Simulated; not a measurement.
# Preparing CdP2 (Pna2_1) as a host crystal, part 2 of 2

Aim: the runs on the perfect crystal CdP2 (Pna2_1) that a defect calculation needs first.

Plane-wave PAW DFT, LDA; relaxation of the host's cell and atoms; PAW set soft_1 (the session's first sound run).

So far: Starting point; Host cell relaxation; Primitive cell on a dense mesh; Self-consistent run.

### 5. Defect free supercell relaxed from its symmetric sites

This cell, the one that will hold the defects, is built from the relaxed host. Its coarser k-points can move the atoms a little, so it is relaxed from the symmetric sites, as the reference for the test of stability.

This step: plane-wave PAW DFT, LDA; relaxation of the defect-free supercell from its symmetric sites; PAW set soft_1.

Input file pristine.symmetric/input.yaml:

```yaml
crystal:
  lattice:
    - [0.0, 5.3300656379, 5.1075718808]
    - [9.7600382025, 0.0, 5.1075718808]
    - [9.7600382025, 5.3300656379, 0.0]
  atoms:
    - { symbol: Cd, position: [0.1496859341, 0.0975894266, 0.2500236456] }
    - { symbol: Cd, position: [0.6496859341, 0.5975894266, 0.7500236456] }
    - { symbol: Cd, position: [0.3475894266, 0.3996859341, 0.2527009937] }
    - { symbol: Cd, position: [0.8475894266, 0.8996859341, 0.7527009937] }
    - { symbol: Cd, position: [0.2499763544, 0.9972990063, 0.8503140659] }
    - { symbol: Cd, position: [0.7499763544, 0.4972990063, 0.3503140659] }
    - { symbol: Cd, position: [0.2472990063, 0.4999763544, 0.6524105734] }
    - { symbol: Cd, position: [0.7472990063, -2.36456e-05, 0.1524105734] }
    - { symbol: P, position: [0.1605572069, 0.4362609664, 0.0699152813] }
    - { symbol: P, position: [0.6605572069, 0.9362609664, 0.5699152813] }
    - { symbol: P, position: [0.1862609664, 0.9105572069, 0.5832665454] }
    - { symbol: P, position: [0.6862609664, 0.4105572069, 0.0832665454] }
    - { symbol: P, position: [0.4300847187, 0.1667334546, 0.8394427931] }
    - { symbol: P, position: [0.9300847187, 0.6667334546, 0.3394427931] }
    - { symbol: P, position: [0.4167334546, 0.6800847187, 0.3137390336] }
    - { symbol: P, position: [0.9167334546, 0.1800847187, 0.8137390336] }
    - { symbol: P, position: [0.421243634, 0.981963832, 0.1401549072] }
    - { symbol: P, position: [0.921243634, 0.481963832, 0.6401549072] }
    - { symbol: P, position: [0.231963832, 0.671243634, 0.2066376268] }
    - { symbol: P, position: [0.731963832, 0.171243634, 0.7066376268] }
    - { symbol: P, position: [0.3598450928, 0.0433623732, 0.578756366] }
    - { symbol: P, position: [0.8598450928, 0.5433623732, 0.078756366] }
    - { symbol: P, position: [0.2933623732, 0.6098450928, 0.768036168] }
    - { symbol: P, position: [0.7933623732, 0.1098450928, 0.268036168] }
basis:
  ecutwfc: 420
  xc_grid: 2
hamiltonian:
  xc: lda
  pseudopotentials: { kind: paw, paw: { folder: soft_1 }, xc_functional: pbe }
kpoints:
  mp_grid: { grid: [2, 2, 2], shift: [0.5, 0.5, 0.5] }
scf:
  occupations: { method: fermi_dirac, width: 0.01 }
  max_iter: 80
output:
  forces: true
relax:
  f_tol: 0.01
  max_steps: 60
  escape_saddle: false
checkpoint:
  write: "../pristine.symmetric.run"
  compress: false
  write_wavefunctions: false
  write_every: 100000
```

The run is started by

```
$ dft run input.yaml --threads 8 --pin off --max-ram 15073MiB --backend cpu --events-out ev --progress --plain --runs-dir out
```

Numbers of over 12 decimals in the logs are rounded to 6 here.

What it wrote:

```text
[...]
Warning: crystal.symmetry: narrowed to the stabiliser of the k-point mesh — unitary ops 8 → 2; [...]
[...]
Crystal: 24 atoms, lattice volume = 531.409 Å³
Basis set: ecut = 420 eV, 10433 PW (Γ), exchange–correlation on 100×150×150 points (8 copies of the dense FFT grid, shifted against one another)
Bands: 144, of which v1, the nominal top of the filled ones, is band 120 counted from 1 (119 counted from 0)
Symmetry: 2 space group operations
k-points: 4 of 8 (time reversal used)
[...]
SCF iter   1: F=—  HF=-76563.321065 eV  |F-HF|=—  |Δ(HF+E_count)|=         —  Δρ=3.30e-2  dr2=4.79e0  ethr=3.10e-3  ⟨swp⟩=8.5  Hψ=2803  notcnv=0  defer=8
[...]
SCF iter   8: F=-76561.749981 eV  HF=-76561.749981 eV  |F-HF|=1.66e-8  |Δ(HF+E_count)|=   8.85e-8  Δρ=7.36e-6  dr2=3.77e-7  ethr=1.04e-9  ⟨swp⟩=5.0  Hψ=1853  notcnv=0
SCF 1 converged in 8 iterations: F = -76561.749981 eV  dr2 = 3.77e-7
[...]
relax step   1: F+E_penalty+E_count = -76561.74998131 eV  Δ(F+E_penalty+E_count) = +0.000e0 eV  max|allowed force component| = 3.237e-2 eV/Å  Δτ_max = 0.0000 Å  (8 SCF iters, dr2 threshold 2.50e-6 eV, accepted)
[...]
relax step   2: F+E_penalty+E_count = -76561.75038283 eV  Δ(F+E_penalty+E_count) = -4.015e-4 eV  max|allowed force component| = 1.216e-2 eV/Å  Δτ_max = 0.0042 Å  (5 SCF iters, accepted)
SCF iter   1: F=—  HF=-76561.750432 eV  |F-HF|=—  |Δ(HF+E_count)|=         —  Δρ=4.50e-5  dr2=9.83e-6  ethr=2.70e-8  ⟨swp⟩=3.5  Hψ=1326  notcnv=0  defer=69
[...]
SCF iter   3: F=-76561.750429 eV  HF=-76561.750429 eV  |F-HF|=1.87e-8  |Δ(HF+E_count)|=   5.58e-7  Δρ=3.71e-6  dr2=6.23e-8  ethr=4.17e-11  ⟨swp⟩=4.8  Hψ=2397  notcnv=0
SCF 3 converged in 3 iterations: F = -76561.750429 eV  dr2 = 6.23e-8
relax step   3: F+E_penalty+E_count = -76561.75042886 eV  Δ(F+E_penalty+E_count) = -4.603e-5 eV  max|allowed force component| = 1.607e-3 eV/Å  Δτ_max = 0.0009 Å  (3 SCF iters, accepted)
SCF converged after 3 iterations
Free energy (F): -76561.750429 eV
[...]
Internal energy: -76561.750429 eV  (E = F + TS)
E sigma→0 (E₀):  -76561.750429 eV
Fermi energy:    8.217689 eV
[...]
--- Forces (eV/Å), atoms counted from 1 ---
  atom   1  Cd    -0.00052270    -0.00000603     0.00054043
  atom   2  Cd    -0.00052270    -0.00000603     0.00054043
  atom   3  Cd    -0.00053429    -0.00084268    -0.00027210
  atom   4  Cd    -0.00053429    -0.00084268    -0.00027210
  atom   5  Cd     0.00044363    -0.00111812    -0.00084109
  atom   6  Cd     0.00044363    -0.00111812    -0.00084109
  atom   7  Cd     0.00053927    -0.00006597     0.00081231
  atom   8  Cd     0.00053927    -0.00006597     0.00081231
  atom   9  P      0.00038587     0.00114086     0.00018422
  atom  10  P      0.00038587     0.00114086     0.00018422
  atom  11  P     -0.00007354     0.00111140     0.00038541
  atom  12  P     -0.00007354     0.00111140     0.00038541
  atom  13  P      0.00002285     0.00160876     0.00027783
  atom  14  P      0.00002285     0.00160876     0.00027783
  atom  15  P     -0.00003569     0.00148193     0.00024265
  atom  16  P     -0.00003569     0.00148193     0.00024265
  atom  17  P      0.00000318    -0.00100238    -0.00011370
  atom  18  P      0.00000318    -0.00100238    -0.00011370
  atom  19  P     -0.00020531    -0.00089374    -0.00027374
  atom  20  P     -0.00020531    -0.00089374    -0.00027374
  atom  21  P      0.00007541    -0.00063431    -0.00031714
  atom  22  P      0.00007541    -0.00063431    -0.00031714
  atom  23  P     -0.00010454    -0.00076224    -0.00063974
  atom  24  P     -0.00010454    -0.00076224    -0.00063974
  max |Σ_I F_I| component: 3.50e-5 eV/Å
--- Relaxed structure (3 steps of the walk, 3 accepted, 0 SCFs on fresh bases) ---
  F+E_penalty+E_count = -76561.75042886 eV   max|allowed force component| = 1.607e-3 eV/Å
  atoms:
    - { symbol: Cd, position: [0.150072, 0.097417, 0.250071] }
    - { symbol: Cd, position: [0.650072, 0.597417, 0.750071] }
    - { symbol: Cd, position: [0.347635, 0.399671, 0.252584] }
    - { symbol: Cd, position: [0.847635, 0.899671, 0.752584] }
    - { symbol: Cd, position: [0.249477, 0.997424, 0.850301] }
    - { symbol: Cd, position: [0.749477, 0.497424, 0.350301] }
    - { symbol: Cd, position: [0.247357, 0.500022, 0.652548] }
    - { symbol: Cd, position: [0.747357, 2.2176598388379265e-5, 0.152548] }
    - { symbol: P, position: [0.160653, 0.436185, 0.069947] }
    - { symbol: P, position: [0.660653, 0.936185, 0.569947] }
    - { symbol: P, position: [0.186410, 0.910427, 0.583364] }
    - { symbol: P, position: [0.686410, 0.410427, 0.083364] }
    - { symbol: P, position: [0.429864, 0.166706, 0.839433] }
    - { symbol: P, position: [0.929864, 0.666706, 0.339433] }
    - { symbol: P, position: [0.416435, 0.680213, 0.313713] }
    - { symbol: P, position: [0.916435, 0.180213, 0.813713] }
    - { symbol: P, position: [0.421643, 0.982220, 0.139767] }
    - { symbol: P, position: [0.921643, 0.482220, 0.639767] }
    - { symbol: P, position: [0.231546, 0.671036, 0.206721] }
    - { symbol: P, position: [0.731546, 0.171036, 0.706721] }
    - { symbol: P, position: [0.359642, 0.043260, 0.578946] }
    - { symbol: P, position: [0.859642, 0.543260, 0.078946] }
    - { symbol: P, position: [0.293869, 0.610020, 0.768002] }
    - { symbol: P, position: [0.793869, 0.110020, 0.268002] }
```

Run time: 11 s. Hardware: 8 threads of Arm Neoverse V2, shared host; peak memory 1.6 GiB; 80 s of CPU time.

Hardly anything moved in the relaxation; the energy changed by under 0.2 meV an atom.

### 6. Defect free supercell relaxed from displaced atoms

This step: plane-wave PAW DFT, LDA; relaxation of the defect-free supercell from random displacements, a test of the host's stability; PAW set soft_1.

pristine.rattled/input.yaml, as its differences from pristine.symmetric/input.yaml of step 5:

```diff
@@ -45,6 +45,6 @@
   f_tol: 0.01
-  max_steps: 60
-  escape_saddle: false
+  max_steps: 120
+  random_displacement: { amplitude: 0.08, seed: 3879 }
 checkpoint:
-  write: "../pristine.symmetric.run"
+  write: "../pristine.rattled.run"
   compress: false
```

What it wrote:

```text
[...]
Crystal: 24 atoms, lattice volume = 531.409 Å³
Basis set: ecut = 420 eV, 10433 PW (Γ), exchange–correlation on 100×150×150 points (8 copies of the dense FFT grid, shifted against one another)
Bands: 144, of which v1, the nominal top of the filled ones, is band 120 counted from 1 (119 counted from 0)
Symmetry: 1 space group operations
k-points: 4 of 8 (time reversal used)
[...]
SCF iter   1: F=—  HF=-76562.722699 eV  |F-HF|=—  |Δ(HF+E_count)|=         —  Δρ=3.32e-2  dr2=4.94e0  ethr=3.10e-3  ⟨swp⟩=9.0  Hψ=2799  notcnv=0
[...]
SCF iter   8: F=-76561.082120 eV  HF=-76561.082120 eV  |F-HF|=1.81e-7  |Δ(HF+E_count)|=   1.98e-6  Δρ=8.53e-6  dr2=7.33e-7  ethr=1.04e-9  ⟨swp⟩=5.0  Hψ=1952  notcnv=0
SCF 1 converged in 8 iterations: F = -76561.082120 eV  dr2 = 7.33e-7
[...]
relax step   1: F+E_penalty+E_count = -76561.08212011 eV  Δ(F+E_penalty+E_count) = +0.000e0 eV  max|allowed force component| = 1.478e0 eV/Å  Δτ_max = 0.0000 Å  (8 SCF iters, dr2 threshold 2.50e-6 eV, accepted)
[...]
relax step   2: F+E_penalty+E_count = -76561.66497065 eV  Δ(F+E_penalty+E_count) = -5.829e-1 eV  max|allowed force component| = 5.675e-1 eV/Å  Δτ_max = 0.1192 Å  (5 SCF iters, dr2 threshold 1.00e-4 eV, accepted)
relax step   3: F+E_penalty+E_count = -76561.74916699 eV  Δ(F+E_penalty+E_count) = -8.420e-2 eV  max|allowed force component| = 3.822e-2 eV/Å  Δτ_max = 0.0500 Å  (5 SCF iters, dr2 threshold 2.01e-5 eV, accepted)
relax step   4: F+E_penalty+E_count = -76561.75028000 eV  Δ(F+E_penalty+E_count) = -1.113e-3 eV  max|allowed force component| = 1.384e-2 eV/Å  Δτ_max = 0.0160 Å  (6 SCF iters, accepted)
relax step   5: F+E_penalty+E_count = -76561.75038682 eV  Δ(F+E_penalty+E_count) = -1.068e-4 eV  max|allowed force component| = 1.275e-2 eV/Å  Δτ_max = 0.0052 Å  (5 SCF iters, accepted)
relax step   6: F+E_penalty+E_count = -76561.75039383 eV  Δ(F+E_penalty+E_count) = -7.016e-6 eV  max|allowed force component| = 1.078e-2 eV/Å  Δτ_max = 0.0030 Å  (4 SCF iters, accepted)
SCF iter   1: F=—  HF=-76561.750046 eV  |F-HF|=—  |Δ(HF+E_count)|=         —  Δρ=5.49e-5  dr2=1.14e-5  ethr=4.88e-8  ⟨swp⟩=3.0  Hψ=1300  notcnv=0  defer=69
[...]
SCF iter   3: F=-76561.750430 eV  HF=-76561.750430 eV  |F-HF|=4.83e-8  |Δ(HF+E_count)|=   7.84e-7  Δρ=3.75e-6  dr2=8.83e-8  ethr=4.17e-11  ⟨swp⟩=4.8  Hψ=2427  notcnv=0
SCF 7 converged in 3 iterations: F = -76561.750430 eV  dr2 = 8.83e-8
relax step   7: F+E_penalty+E_count = -76561.75043015 eV  Δ(F+E_penalty+E_count) = -3.631e-5 eV  max|allowed force component| = 3.040e-4 eV/Å  Δτ_max = 0.0014 Å  (3 SCF iters, accepted)
SCF converged after 3 iterations
Free energy (F): -76561.750430 eV
[...]
Internal energy: -76561.750430 eV  (E = F + TS)
E sigma→0 (E₀):  -76561.750430 eV
Fermi energy:    8.217766 eV
[...]
--- Forces (eV/Å), atoms counted from 1 ---
  atom   1  Cd    -0.00001597    -0.00001419    -0.00016058
  atom   2  Cd    -0.00020470    -0.00019723    -0.00005840
  atom   3  Cd    -0.00018965     0.00027619    -0.00012123
  atom   4  Cd    -0.00014626     0.00017538    -0.00001206
  atom   5  Cd     0.00008418     0.00029829    -0.00016162
  atom   6  Cd    -0.00008299     0.00021958    -0.00000942
  atom   7  Cd     0.00016654     0.00002394     0.00008811
  atom   8  Cd    -0.00008983     0.00003813    -0.00006671
  atom   9  P      0.00003186     0.00016688     0.00022146
  atom  10  P     -0.00003440     0.00001550    -0.00009746
  atom  11  P     -0.00003711    -0.00013386    -0.00000537
  atom  12  P      0.00021040    -0.00000927     0.00006168
  atom  13  P     -0.00021293     0.00014114     0.00014880
  atom  14  P      0.00011967    -0.00006550    -0.00022026
  atom  15  P      0.00012184    -0.00005368     0.00010993
  atom  16  P     -0.00004172    -0.00013132     0.00016881
  atom  17  P     -0.00000728    -0.00004119     0.00005273
  atom  18  P      0.00018491    -0.00006699     0.00000755
  atom  19  P     -0.00007431    -0.00008138     0.00020482
  atom  20  P      0.00027599    -0.00026554    -0.00016922
  atom  21  P      0.00011896    -0.00001545     0.00015804
  atom  22  P     -0.00014790    -0.00029529    -0.00030405
  atom  23  P     -0.00016089     0.00004224    -0.00011957
  atom  24  P      0.00013309    -0.00003992     0.00028266
  max |Σ_I F_I| component: 1.35e-5 eV/Å
--- Relaxed structure (7 steps of the walk, 7 accepted, 0 SCFs on fresh bases) ---
  F+E_penalty+E_count = -76561.75043015 eV   max|allowed force component| = 3.040e-4 eV/Å
  atoms:
    - { symbol: Cd, position: [0.151291, 0.097309, 0.249409] }
    - { symbol: Cd, position: [0.651299, 0.597311, 0.749418] }
    - { symbol: Cd, position: [0.348843, 0.399590, 0.251891] }
    - { symbol: Cd, position: [0.848846, 0.899581, 0.751904] }
    - { symbol: Cd, position: [0.250641, 0.997355, 0.849629] }
    - { symbol: Cd, position: [0.750641, 0.497348, 0.349641] }
    - { symbol: Cd, position: [0.248578, 0.499923, 0.651897] }
    - { symbol: Cd, position: [0.748569, -7.31772330441749e-5, 0.151901] }
    - { symbol: P, position: [0.161856, 0.436067, 0.069311] }
    - { symbol: P, position: [0.661849, 0.936074, 0.569317] }
    - { symbol: P, position: [0.187641, 0.910313, 0.582713] }
    - { symbol: P, position: [0.687647, 0.410309, 0.082720] }
    - { symbol: P, position: [0.431093, 0.166592, 0.838786] }
    - { symbol: P, position: [0.931094, 0.666597, 0.338783] }
    - { symbol: P, position: [0.417639, 0.680102, 0.313069] }
    - { symbol: P, position: [0.917638, 0.180104, 0.813077] }
    - { symbol: P, position: [0.422855, 0.982111, 0.139114] }
    - { symbol: P, position: [0.922858, 0.482116, 0.639110] }
    - { symbol: P, position: [0.232757, 0.670941, 0.206051] }
    - { symbol: P, position: [0.732766, 0.170937, 0.706057] }
    - { symbol: P, position: [0.360836, 0.043172, 0.578286] }
    - { symbol: P, position: [0.860849, 0.543166, 0.078294] }
    - { symbol: P, position: [0.295077, 0.609903, 0.767366] }
    - { symbol: P, position: [0.795068, 0.109894, 0.267378] }
```

Run time: 23 s. Hardware: 8 threads; peak memory 1.6 GiB; 2.9 min of CPU time.

Step by step:

```
step  energy less that of the first step (eV)  largest force component (eV/Å)
   1                                   0.0000                          1.4781
   2                                  -0.5829                          0.5675
   3                                  -0.6670                          0.0382
   4                                  -0.6682                          0.0138
   5                                  -0.6683                          0.0128
   6                                  -0.6683                          0.0108
   7                                  -0.6683                          0.0003
```

The relaxation ends 28 meV an atom lower than the displaced start, with a largest force component of 3.0e-4 eV/Å.

### 7. Results

```
primitive cell vectors, lengths                                      : 9.760, 5.330, 5.108 Å
supercell relaxed in its symmetry less the displaced and relaxed one : 0.000 eV
energy an atom at one point at (¼, ¼, ¼) less that on the dense mesh : 0.088 eV
```

In words: Step 2: The cell shrank by 5.3 % in volume. Step 2: From the first step to the last the energy fell by 0.191 eV, across changes of basis, and the largest move was 0.032 Å (P10 and 3 other atoms alike). Step 6: The energy fell by 0.668 eV from the randomly displaced start; the atoms end within 0.005 Å of the sites as typed, once the mean shift is taken out. The displaced cell ends within 0.01 eV of the symmetric one relaxed in its symmetry, so no lower structure shows in this supercell. All at zero temperature.

[Logs are printed without paths, hosts, clocks, repeated set-up lines and the standing remarks that a program may print on its own settings, such as how far it seeks lower states.]

[Hosts, paths, dates, database ids (printed as entryN), source tags and the programs' standing remarks are cut or masked in the printed files.]

[Runs of the host that timed out are not shown.]

[For some hosts the program warned that the k-mesh of the response run may be too coarse for force constants and the static dielectric constant; such warnings are not always shown.]

[The program warned that the k-mesh of a response run behind this text may be too coarse: force constants, and the static dielectric constant and all else formed from them, are not shown converged.]
